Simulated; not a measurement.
# Preparing CaWO4 (I4_1/a) as a host crystal, part 3 of 3

Aim: the runs on the perfect crystal CaWO4 (I4_1/a) that a defect calculation needs first.

Plane-wave PAW DFT, PBEsol; single point of the host's primitive cell on a dense mesh (the session's first sound run).

So far: The starting structure; Primitive cell on a dense mesh; Self-consistent run; Defect free supercell relaxed from its symmetric sites.

### Step 5. Defect free supercell relaxed from displaced atoms

This step: plane-wave PAW DFT, PBEsol; relaxation of the defect-free supercell from random displacements, a test of the host's stability.

Contents of pristine.rattled/input.yaml:

```yaml
crystal:
  lattice:
    - [10.446082568, 0.0, 0.0]
    - [0.0, 10.446082568, 0.0]
    - [0.0, 0.0, 11.2548005346]
  atoms:
    - { symbol: Ca, position: [0.0, 0.25, 0.75] }
    - { symbol: Ca, position: [0.25, 0.0, 0.25] }
    - { symbol: Ca, position: [0.0, 0.0, 0.5] }
    - { symbol: Ca, position: [0.25, 0.25, 0.0] }
    - { symbol: W, position: [0.0, 0.25, 0.25] }
    - { symbol: W, position: [0.25, 0.0, 0.75] }
    - { symbol: W, position: [0.0, 0.0, 0.0] }
    - { symbol: W, position: [0.25, 0.25, 0.5] }
    - { symbol: O, position: [0.1721385327, 0.3708435659, 0.4130274273] }
    - { symbol: O, position: [0.4221385327, 0.1208435659, 0.9130274273] }
    - { symbol: O, position: [0.0778614673, 0.3791564341, 0.9130274273] }
    - { symbol: O, position: [0.3278614673, 0.1291564341, 0.4130274273] }
    - { symbol: O, position: [0.0778614673, 0.1291564341, 0.3369725727] }
    - { symbol: O, position: [0.3278614673, 0.3791564341, 0.8369725727] }
    - { symbol: O, position: [0.1721385327, 0.1208435659, 0.8369725727] }
    - { symbol: O, position: [0.4221385327, 0.3708435659, 0.3369725727] }
    - { symbol: O, position: [0.1291564341, 0.4221385327, 0.6630274273] }
    - { symbol: O, position: [0.3791564341, 0.1721385327, 0.1630274273] }
    - { symbol: O, position: [0.1208435659, 0.3278614673, 0.1630274273] }
    - { symbol: O, position: [0.3708435659, 0.0778614673, 0.6630274273] }
    - { symbol: O, position: [0.1208435659, 0.0778614673, 0.0869725727] }
    - { symbol: O, position: [0.3708435659, 0.3278614673, 0.5869725727] }
    - { symbol: O, position: [0.1291564341, 0.1721385327, 0.5869725727] }
    - { symbol: O, position: [0.3791564341, 0.4221385327, 0.0869725727] }
    - { symbol: Ca, position: [0.0, 0.75, 0.75] }
    - { symbol: Ca, position: [0.25, 0.5, 0.25] }
    - { symbol: Ca, position: [0.0, 0.5, 0.5] }
    - { symbol: Ca, position: [0.25, 0.75, 0.0] }
    - { symbol: W, position: [0.0, 0.75, 0.25] }
    - { symbol: W, position: [0.25, 0.5, 0.75] }
[... 60 atom lines left out ...]
    - { symbol: O, position: [0.6208435659, 0.8278614673, 0.1630274273] }
    - { symbol: O, position: [0.8708435659, 0.5778614673, 0.6630274273] }
    - { symbol: O, position: [0.6208435659, 0.5778614673, 0.0869725727] }
    - { symbol: O, position: [0.8708435659, 0.8278614673, 0.5869725727] }
    - { symbol: O, position: [0.6291564341, 0.6721385327, 0.5869725727] }
    - { symbol: O, position: [0.8791564341, 0.9221385327, 0.0869725727] }
basis:
  ecutwfc: 420
  xc_grid: 2
hamiltonian:
  xc: pbesol
kpoints:
  mp_grid: { grid: [1, 1, 1] }
scf:
  occupations: { method: fermi_dirac, width: 0.01 }
  max_iter: 80
output:
  forces: true
relax:
  f_tol: 0.01
  max_steps: 120
  random_displacement: { amplitude: 0.08, seed: 57 }
checkpoint:
  write: "../pristine.rattled.run"
  compress: false
  write_wavefunctions: false
  write_every: 100000
```

On the command line:

```console
> dft run input.yaml --threads 4 --pin off --max-ram 7536MiB --backend cpu --events-out ev --progress --plain --runs-dir out
```

Numbers of over 12 decimals in the logs are rounded to 6 here.

Log:

```text
[...]
Crystal: 96 atoms, lattice volume = 1228.131 Å³
Basis set: ecut = 420 eV, 24001 PW (Γ), exchange–correlation on 144×144×160 points (8 copies of the dense FFT grid, shifted against one another)
Bands: 480, of which v1, the nominal top of the filled ones, is band 384 counted from 1 (383 counted from 0)
Symmetry: 1 space group operations
k-points: 1
[...]
SCF iter   1: F=—  HF=-228788.238621 eV  |F-HF|=—  |Δ(HF+E_count)|=         —  Δρ=1.63e-2  dr2=2.89e0  ethr=1.77e-3  ⟨swp⟩=6.0  Hψ=2034  notcnv=0  defer=42
[...]
SCF iter   9: F=-228787.588410 eV  HF=-228787.588411 eV  |F-HF|=9.60e-7  |Δ(HF+E_count)|=   1.64e-6  Δρ=1.08e-5  dr2=1.51e-6  ethr=3.26e-10  ⟨swp⟩=4.0  Hψ=1270  notcnv=0
SCF 1 converged in 9 iterations: F = -228787.588410 eV  dr2 = 1.51e-6
[...]
relax step   1: F+E_penalty+E_count = -228787.58841005 eV  Δ(F+E_penalty+E_count) = +0.000e0 eV  max|allowed force component| = 8.286e0 eV/Å  Δτ_max = 0.0000 Å  (9 SCF iters, dr2 threshold 2.50e-6 eV, accepted)
[... the SCF cycles and remarks between the steps are left out from here to the last step ...]
relax step   2: F+E_penalty+E_count = -228793.23736755 eV  Δ(F+E_penalty+E_count) = -5.649e0 eV  max|allowed force component| = 1.181e0 eV/Å  Δτ_max = 0.1939 Å  (7 SCF iters, dr2 threshold 1.00e-4 eV, accepted)
relax step   3: F+E_penalty+E_count = -228794.18692538 eV  Δ(F+E_penalty+E_count) = -9.496e-1 eV  max|allowed force component| = 5.231e-2 eV/Å  Δτ_max = 0.1337 Å  (7 SCF iters, dr2 threshold 8.72e-5 eV, accepted)
relax step   4: F+E_penalty+E_count = -228794.18693395 eV  Δ(F+E_penalty+E_count) = -8.565e-6 eV  max|allowed force component| = 5.218e-2 eV/Å  Δτ_max = 0.0000 Å  (5 SCF iters, accepted)
relax step   5: F+E_penalty+E_count = -228794.19400652 eV  Δ(F+E_penalty+E_count) = -7.073e-3 eV  max|allowed force component| = 3.341e-3 eV/Å  Δτ_max = 0.0181 Å  (9 SCF iters, dr2 threshold 1.70e-7 eV, accepted)
[...]
SCF iter   3: F=-228794.194007 eV  HF=-228794.194007 eV  |F-HF|=1.86e-9  |Δ(HF+E_count)|=   2.07e-9  Δρ=4.90e-7  dr2=2.02e-9  ethr=1.00e-12  ⟨swp⟩=1.0  Hψ=875  notcnv=0
SCF 6 converged in 3 iterations: F = -228794.194007 eV  dr2 = 2.02e-9
relax step   6: F+E_penalty+E_count = -228794.19400652 eV  Δ(F+E_penalty+E_count) = -1.601e-9 eV  max|allowed force component| = 3.335e-3 eV/Å  Δτ_max = 0.0000 Å  (3 SCF iters, accepted)
SCF converged after 3 iterations
Free energy (F): -228794.194007 eV
[...]
Internal energy: -228794.194007 eV  (E = F + TS)
E sigma→0 (E₀):  -228794.194007 eV
Fermi energy:    9.479686 eV
[...]
--- Forces (eV/Å), atoms counted from 1 ---
  atom   1  Ca    -0.00044039    -0.00083355     0.00014117
  atom   2  Ca     0.00012298     0.00120890     0.00002317
  atom   3  Ca    -0.00065221     0.00052273     0.00153928
  atom   4  Ca     0.00099041     0.00061993     0.00063754
  atom   5  W     -0.00169826    -0.00100163    -0.00047702
  atom   6  W      0.00051218     0.00102598     0.00005170
  atom   7  W     -0.00174981    -0.00194374     0.00168370
  atom   8  W      0.00118936    -0.00173700    -0.00109654
  atom   9  O      0.00153679    -0.00077027    -0.00046771
  atom  10  O     -0.00012183     0.00072025     0.00006482
  atom  11  O     -0.00060422    -0.00125200     0.00041163
  atom  12  O      0.00000886    -0.00069211     0.00071400
  atom  13  O     -0.00181611    -0.00244100     0.00031536
  atom  14  O     -0.00125175     0.00226619    -0.00185223
  atom  15  O     -0.00040011     0.00130195     0.00121040
  atom  16  O     -0.00016425     0.00168084     0.00018524
  atom  17  O     -0.00046883     0.00048777     0.00028670
  atom  18  O     -0.00105100    -0.00133946    -0.00185560
  atom  19  O     -0.00038396     0.00050356    -0.00162239
  atom  20  O     -0.00113559    -0.00054562     0.00093373
  atom  21  O     -0.00105734    -0.00044963     0.00051642
  atom  22  O      0.00115959     0.00115164     0.00044745
  atom  23  O     -0.00095708    -0.00095240     0.00154171
  atom  24  O     -0.00125350     0.00001823    -0.00062235
  atom  25  Ca    -0.00092999     0.00028826    -0.00172735
  atom  26  Ca     0.00096683    -0.00133138    -0.00229272
  atom  27  Ca     0.00030313    -0.00100062     0.00020159
  atom  28  Ca    -0.00039320    -0.00084212     0.00124926
  atom  29  W     -0.00194354    -0.00081633     0.00234462
  atom  30  W      0.00292658    -0.00033500    -0.00116833
  atom  31  W     -0.00081826     0.00098464    -0.00001208
  atom  32  W      0.00182007     0.00057073    -0.00106408
  atom  33  O      0.00097373    -0.00158224     0.00025340
  atom  34  O      0.00045130     0.00001405     0.00023687
  atom  35  O      0.00002449    -0.00086482    -0.00020877
  atom  36  O     -0.00085719     0.00139940     0.00022648
  atom  37  O      0.00202458    -0.00206744     0.00172378
  atom  38  O      0.00038148     0.00122949     0.00138067
  atom  39  O      0.00102499    -0.00065799     0.00040253
  atom  40  O     -0.00071323     0.00104697     0.00228397
[...]
atom  85  O      0.00144744     0.00010262     0.00059445
  atom  86  O     -0.00054003    -0.00071709     0.00214432
  atom  87  O      0.00088764     0.00333502     0.00013237
  atom  88  O      0.00042274    -0.00251073    -0.00130197
  atom  89  O      0.00079782     0.00052122     0.00063397
  atom  90  O     -0.00096361    -0.00081578    -0.00084100
  atom  91  O      0.00019268     0.00047845    -0.00065306
  atom  92  O      0.00062047    -0.00107798    -0.00021020
  atom  93  O     -0.00153601    -0.00177430    -0.00021206
  atom  94  O      0.00064494    -0.00093138     0.00139230
  atom  95  O      0.00045167     0.00076269     0.00071162
  atom  96  O      0.00063552     0.00066123    -0.00132498
  max |Σ_I F_I| component: 8.94e-6 eV/Å
--- Relaxed structure (6 steps of the walk, 6 accepted, 0 SCFs on fresh bases) ---
  F+E_penalty+E_count = -228794.19400652 eV   max|allowed force component| = 3.335e-3 eV/Å
  atoms:
    - { symbol: Ca, position: [-0.000196, 0.249912, 0.750487] }
    - { symbol: Ca, position: [0.249828, -1.8231194670720535e-5, 0.250457] }
    - { symbol: Ca, position: [-0.000259, -1.2124029934653112e-5, 0.500431] }
    - { symbol: Ca, position: [0.249852, 0.249885, 0.000513] }
    - { symbol: W, position: [-0.000173, 0.250125, 0.250527] }
    - { symbol: W, position: [0.249720, -0.000146, 0.750430] }
    - { symbol: W, position: [-0.000116, -3.847007073289142e-6, 0.000556] }
    - { symbol: W, position: [0.249689, 0.250009, 0.500337] }
    - { symbol: O, position: [0.171954, 0.371047, 0.413482] }
    - { symbol: O, position: [0.422085, 0.120681, 0.913452] }
    - { symbol: O, position: [0.077602, 0.379141, 0.913426] }
    - { symbol: O, position: [0.327490, 0.129118, 0.413365] }
    - { symbol: O, position: [0.077596, 0.129324, 0.337596] }
    - { symbol: O, position: [0.327515, 0.378908, 0.837606] }
    - { symbol: O, position: [0.172115, 0.120812, 0.837437] }
    - { symbol: O, position: [0.421990, 0.370804, 0.337592] }
    - { symbol: O, position: [0.128807, 0.422278, 0.663576] }
    - { symbol: O, position: [0.379063, 0.172242, 0.163481] }
    - { symbol: O, position: [0.120747, 0.327752, 0.163488] }
    - { symbol: O, position: [0.370656, 0.077514, 0.663443] }
    - { symbol: O, position: [0.120852, 0.077725, 0.087481] }
    - { symbol: O, position: [0.370551, 0.327546, 0.587483] }
    - { symbol: O, position: [0.128875, 0.172303, 0.587415] }
    - { symbol: O, position: [0.379025, 0.422232, 0.087552] }
    - { symbol: Ca, position: [-0.000299, 0.749966, 0.750505] }
    - { symbol: Ca, position: [0.249760, 0.500058, 0.250507] }
    - { symbol: Ca, position: [-0.000348, 0.500066, 0.500510] }
    - { symbol: Ca, position: [0.249787, 0.749981, 0.000443] }
    - { symbol: W, position: [-0.000261, 0.750154, 0.250344] }
    - { symbol: W, position: [0.249660, 0.499849, 0.750708] }
    - { symbol: W, position: [-0.000195, 0.499973, 0.000467] }
    - { symbol: W, position: [0.249544, 0.749965, 0.500421] }
    - { symbol: O, position: [0.171997, 0.870965, 0.413393] }
    - { symbol: O, position: [0.421910, 0.620658, 0.913369] }
    - { symbol: O, position: [0.077462, 0.879145, 0.913410] }
    - { symbol: O, position: [0.327303, 0.629023, 0.413509] }
    - { symbol: O, position: [0.077350, 0.629310, 0.337462] }
    - { symbol: O, position: [0.327365, 0.878899, 0.837418] }
    - { symbol: O, position: [0.171917, 0.620862, 0.837575] }
    - { symbol: O, position: [0.422007, 0.870806, 0.337472] }
    - { symbol: O, position: [0.128756, 0.922278, 0.663398] }
    - { symbol: O, position: [0.378817, 0.672311, 0.163422] }
    - { symbol: O, position: [0.120681, 0.827807, 0.163316] }
    - { symbol: O, position: [0.370429, 0.577514, 0.663555] }
    - { symbol: O, position: [0.120625, 0.577737, 0.087518] }
    - { symbol: O, position: [0.370431, 0.827564, 0.587510] }
    - { symbol: O, position: [0.128595, 0.672329, 0.587407] }
    - { symbol: O, position: [0.378978, 0.922254, 0.087543] }
    - { symbol: Ca, position: [0.499675, 0.249779, 0.750493] }
    - { symbol: Ca, position: [0.749823, -3.9201728071459675e-5, 0.250496] }
    - { symbol: Ca, position: [0.499630, -0.000138, 0.500461] }
    - { symbol: Ca, position: [0.749854, 0.249852, 0.000508] }
    - { symbol: W, position: [0.499828, 0.249925, 0.250640] }
    - { symbol: W, position: [0.749704, -0.000183, 0.750297] }
    - { symbol: W, position: [0.499879, -0.000141, 0.000472] }
    - { symbol: W, position: [0.749721, 0.249926, 0.500623] }
    - { symbol: O, position: [0.671996, 0.370769, 0.413572] }
    - { symbol: O, position: [0.922149, 0.120845, 0.913546] }
    - { symbol: O, position: [0.577543, 0.378789, 0.913528] }
    - { symbol: O, position: [0.827506, 0.129145, 0.413554] }
    - { symbol: O, position: [0.577520, 0.128968, 0.337595] }
    - { symbol: O, position: [0.827554, 0.379004, 0.837539] }
    - { symbol: O, position: [0.672025, 0.120581, 0.837458] }
    - { symbol: O, position: [0.922014, 0.371024, 0.337464] }
[...]
- { symbol: Ca, position: [0.499572, 0.749815, 0.750481] }
    - { symbol: Ca, position: [0.749728, 0.499973, 0.250499] }
    - { symbol: Ca, position: [0.499604, 0.499902, 0.500548] }
    - { symbol: Ca, position: [0.749756, 0.749917, 0.000431] }
    - { symbol: W, position: [0.499738, 0.749951, 0.250434] }
    - { symbol: W, position: [0.749688, 0.499789, 0.750514] }
    - { symbol: W, position: [0.499804, 0.499840, 0.000361] }
    - { symbol: W, position: [0.749543, 0.749925, 0.500658] }
[...]
- { symbol: O, position: [0.577275, 0.628941, 0.337424] }
    - { symbol: O, position: [0.827386, 0.878993, 0.837381] }
    - { symbol: O, position: [0.671868, 0.620535, 0.837605] }
    - { symbol: O, position: [0.922065, 0.871026, 0.337400] }
    - { symbol: O, position: [0.628778, 0.922042, 0.663329] }
    - { symbol: O, position: [0.878808, 0.672305, 0.163491] }
    - { symbol: O, position: [0.620703, 0.827609, 0.163460] }
    - { symbol: O, position: [0.870441, 0.577739, 0.663516] }
    - { symbol: O, position: [0.620629, 0.577595, 0.087409] }
    - { symbol: O, position: [0.870486, 0.827750, 0.587544] }
    - { symbol: O, position: [0.628597, 0.672106, 0.587558] }
    - { symbol: O, position: [0.878976, 0.922223, 0.087525] }
```

Wall time 64 s (4 threads of Arm Neoverse V2, shared host); peak memory 1.8 GiB.

Relaxation path:

```
step  energy less that of the first step (eV)  largest force component (eV/Å)
   1                                   0.0000                          8.2864
   2                                  -5.6490                          1.1810
   3                                  -6.5985                          0.0523
   4                                  -6.5985                          0.0522
   5                                  -6.6056                          0.0033
   6                                  -6.6056                          0.0033
```

The relaxation ends 69 meV an atom lower than the displaced start, with a largest force component of 0.0033 eV/Å.

### Step 6. Results

| Property | Result |
| --- | --- |
| supercell relaxed in its symmetry less the displaced and relaxed one | 0.000 eV |
| energy an atom at the zone centre alone less that on the dense mesh | 0.001 eV |

**Reading.** Step 5: The energy fell by 6.606 eV from the randomly displaced start; the atoms end within 0.005 Å of the sites as typed, once the mean shift is taken out. The displaced cell ends within 0.01 eV of the symmetric one relaxed in its symmetry, so no lower structure shows in this supercell. All at zero temperature.

[Logs are printed without paths, hosts, clocks, repeated set-up lines and the standing remarks that a program may print on its own settings, such as how far it seeks lower states.]

[Hosts, paths, dates, database ids (printed as entryN), source tags and the programs' standing remarks are cut or masked in the printed files.]

[Runs of the host that timed out are not shown.]

[For some hosts the program warned that the k-mesh of the response run may be too coarse for force constants and the static dielectric constant; such warnings are not always shown.]
